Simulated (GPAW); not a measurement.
# Energy-loss spectra of TiSi2 (Zhiqinite) at finite momentum

What would EELS show for TiSi2 (Zhiqinite) at finite q? The cell comes from an older database entry, whose edges can differ from later determinations, mostly by under a per cent.

Main program and level: GPAW 26.7.0; DFT, PBE, plane-wave PAW (GPAW data sets), scalar-relativistic, RPA, finite momentum transfer.

Report form: the programs' logs are mostly left out.

The database entry behind the starting cell is an old determination (1939), so it need not match the best structure at ambient conditions.

## Step 1: Starting point

It takes space group Fddd (No. 70, orthorhombic). Conventional cell: a = 4.773 Å, b = 8.236 Å, c = 8.523 Å, α = 90.00°, β = 90.00°, γ = 90.00°. Ti has 10 Si at 2.54 to 2.75 Å nearest. Si has 5 Ti at 2.54 to 2.75 Å and 5 Si at 2.54 to 2.75 Å nearest. Farther neighbours are not listed.

## Step 2: Ground state

First the ground state: is it a metal or has it a gap?

This step: DFT, PBE, plane-wave PAW (GPAW data sets), scalar-relativistic, ground state (GPAW 26.7.0).

The input, gs.py:

```python
from ase import Atoms
from ase.dft.bandgap import bandgap
from gpaw import GPAW, PW, FermiDirac

atoms = Atoms(['Ti', 'Ti', 'Si', 'Si', 'Si', 'Si'],
              cell=[[0.00000000, 4.11800000, 4.26150000],
                    [2.38650000, 0.00000000, 4.26150000],
                    [2.38650000, 4.11800000, 0.00000000]],
              scaled_positions=[[0.50000000, 0.50000000, 0.50000000],
                                [0.75000000, 0.75000000, 0.75000000],
                                [0.83300000, 0.16700000, 0.83300000],
                                [0.16700000, 0.83300000, 0.16700000],
                                [0.41700000, 0.08300000, 0.41700000],
                                [0.08300000, 0.41700000, 0.08300000]],
              pbc=[True, True, True])
atoms.calc = GPAW(mode=PW(450), xc='PBE', kpts={'size': (6, 6, 6), 'gamma': True},
                  occupations=FermiDirac(0.05), maxiter=150, txt='gs.txt')
print('energy (eV)', atoms.get_potential_energy())
print('Fermi level (eV)', atoms.calc.get_fermi_level())
print('valence electrons', atoms.calc.get_number_of_electrons())
print('gap (eV)', bandgap(atoms.calc, output=None)[0])
print('direct gap (eV)', bandgap(atoms.calc, direct=True, output=None)[0])
atoms.calc.write('gs.gpw')
```

The run is started by

```console
> OMP_NUM_THREADS=1 python gs.py
```

It took 88 s on 1 thread of Arm Neoverse V2, shared host; peak memory 0.23 GiB.

Numbers from this step:

* energy: -38.18 eV
* Fermi energy: 9.861 eV
* electrons: 40

There are states at the Fermi level within the smearing, so the occupations stay smeared.

## Step 3: Bands for the response

At the fixed density, many empty bands are solved on the mesh of the response, since the spectrum sums over them.

This step: DFT, PBE, plane-wave PAW (GPAW data sets), scalar-relativistic, bands at fixed density (GPAW 26.7.0).

The input, nscf.py:

```python
from ase.dft.bandgap import bandgap
from gpaw import GPAW, FermiDirac

calc = GPAW('gs.gpw').fixed_density(kpts={'size': (10, 10, 10), 'gamma': True}, nbands=60, convergence={'bands': 54},
                                    occupations=FermiDirac(0.05), txt='nscf.txt')
print('gap (eV)', bandgap(calc, output=None)[0])
print('direct gap (eV)', bandgap(calc, direct=True, output=None)[0])
calc.write('full.gpw', mode='all')
```

The run is started by

```console
> OMP_NUM_THREADS=1 python nscf.py
```

Elapsed: 11 min, on 1 thread; peak memory 0.58 GiB.

## Step 4: Loss at finite momentum

The inverse dielectric function at finite momentum is what electrons and inelastic X-rays measure.

This step: DFT, PBE, plane-wave PAW (GPAW data sets), scalar-relativistic, RPA, finite momentum transfer (GPAW 26.7.0).

The input, eels.py:

```python
import numpy as np
from gpaw.response.df import DielectricFunction

df = DielectricFunction('full.gpw', frequencies={'type': 'nonlinear', 'domega0': 0.03, 'omega2': 8},
                        ecut=80,
                        eta=0.1,
                        nbands=54,
                        txt='df.txt')
for i, q_c in enumerate([[0.0000000000, 0.1000000000, 0.0000000000], [0.0000000000, 0.2000000000, 0.0000000000], [0.0000000000, 0.3000000000, 0.0000000000], [0.0000000000, 0.5000000000, 0.0000000000], [0.0000000000, 0.8000000000, 0.0000000000], [0.0000000000, 1.0000000000, 0.0000000000]]):
    df.get_eels_spectrum(xc='RPA', q_c=np.array(q_c), filename=f'eels_{i}.csv')
```

The run is started by

```console
> OMP_NUM_THREADS=1 python eels.py
```

Elapsed: 17 min, on 1 thread; peak memory 0.76 GiB.

This step gave:

| Property | Result |
| --- | --- |
| centre of weight of the strongest loss peak in the window | 19.81 eV |

The momentum lies along (0.78, -0.45, 0.44); shown as far as the bands summed reach, 25 eV; sum at mesh points, not converged in k. Loss function −Im 1/ε(q,E) against energy loss; read off at these points:

| energy loss (eV) | q = 0.17 Å⁻¹ | q = 0.34 Å⁻¹ |
| --- | --- | --- |
| 0.00 | 0 | 0 |
| 0.50 | 0.00834 | 0.00726 |
| 1.00 | 0.0271 | 0.0161 |
| 1.50 | 0.0376 | 0.0270 |
| 2.00 | 0.0408 | 0.0351 |
| 2.50 | 0.0449 | 0.0388 |
| 3.00 | 0.0429 | 0.0426 |
| 3.50 | 0.0502 | 0.0496 |
| 4.00 | 0.0494 | 0.0530 |
| 4.50 | 0.0524 | 0.0560 |
| 5.00 | 0.0498 | 0.0550 |
| 5.50 | 0.0500 | 0.0570 |
| 6.00 | 0.0517 | 0.0592 |
| 6.50 | 0.0522 | 0.0607 |
| 7.00 | 0.0576 | 0.0665 |
| 7.50 | 0.0632 | 0.0707 |
| 8.00 | 0.0649 | 0.0769 |
| 8.50 | 0.0739 | 0.0816 |
| 9.00 | 0.0810 | 0.0899 |
| 9.50 | 0.0853 | 0.0953 |
| 10.00 | 0.0941 | 0.108 |
| 10.50 | 0.107 | 0.118 |
| 11.00 | 0.119 | 0.131 |
| 11.50 | 0.130 | 0.146 |
| 12.00 | 0.143 | 0.159 |
| 12.50 | 0.160 | 0.170 |
| 13.00 | 0.180 | 0.190 |
| 13.50 | 0.213 | 0.225 |
| 14.00 | 0.248 | 0.257 |
| 14.50 | 0.296 | 0.301 |
| 15.00 | 0.343 | 0.340 |
| 15.50 | 0.400 | 0.408 |
| 16.00 | 0.514 | 0.515 |
| 16.50 | 0.676 | 0.651 |
| 17.00 | 0.912 | 0.874 |
| 17.50 | 1.29 | 1.19 |
| 18.00 | 1.88 | 1.63 |
| 18.50 | 3.13 | 2.51 |
| 19.00 | 5.48 | 4.14 |
| 19.50 | 8.68 | 6.60 |
| 19.81 | 9.55 | 7.84 |
| 20.00 | 9.11 | 8.32 |
| 20.19 | 8.25 | 8.50 |
| 20.50 | 6.20 | 7.42 |
| 21.00 | 3.79 | 5.32 |
| 21.50 | 2.22 | 3.05 |
| 22.00 | 1.38 | 1.74 |
| 22.50 | 0.858 | 1.06 |
| 23.00 | 0.566 | 0.645 |
| 23.50 | 0.381 | 0.430 |
| 24.00 | 0.279 | 0.296 |
| 24.50 | 0.202 | 0.227 |

The loss function −Im 1/ε(q,E) (q = 0.17 Å⁻¹) has its highest peak at 19.8 eV.

## Step 5: One more variant

In this try the input is made faulty on purpose, to show what that does.

The input, eels.py:

```python
import numpy as np
from gpaw.response.df import DielectricFunction

df = DielectricFunction('full.gpw', frequencies={'type': 'nonlinear', 'domega0': 0.03, 'omega2': 8},
                        ecut=80,
                        eta=0.1,
                        nbands=54,
                        txt='df.txt')
for i, q_c in enumerate([[0.0137000000, 0.0000000000, 0.0000000000]]):
    df.get_eels_spectrum(xc='RPA', q_c=np.array(q_c), filename=f'eels_{i}.csv')
```

The run is started by

```console
> OMP_NUM_THREADS=1 python eels.py
```

Run time: 1.5 s. Hardware: 1 thread; peak memory 0.55 GiB.

The program refused the input before any cycle.

The program's message: “ValueError: Requested k-point is not on the grid. Please check that your q-points of interest are commensurate with the k-point grid.”

The fault put into the input: a momentum transfer that is no difference of mesh points.

The cure is to go back to the base run's input.

## Step 6: What came out

* centre of weight of the strongest loss peak in the window (loss at finite momentum, q = 0.17 per Å): 19.8 eV

**Reading.** At q = 0.17 Å⁻¹ the loss function has distinct maxima near 19.8 eV. Heights and fine structure depend on the k-mesh and the broadening typed. The window ends at 25 eV, and stronger loss can lie above it. 

[Machine, clock and banner lines and Python warnings are left out of the logs.]

[Logs are printed without paths, hosts, clocks, repeated set-up lines and the standing remarks that a program may print on its own settings, such as how far it seeks lower states.]

[Hosts, paths, dates, database ids (printed as entryN), source tags and the programs' standing remarks are cut or masked in the printed files.]
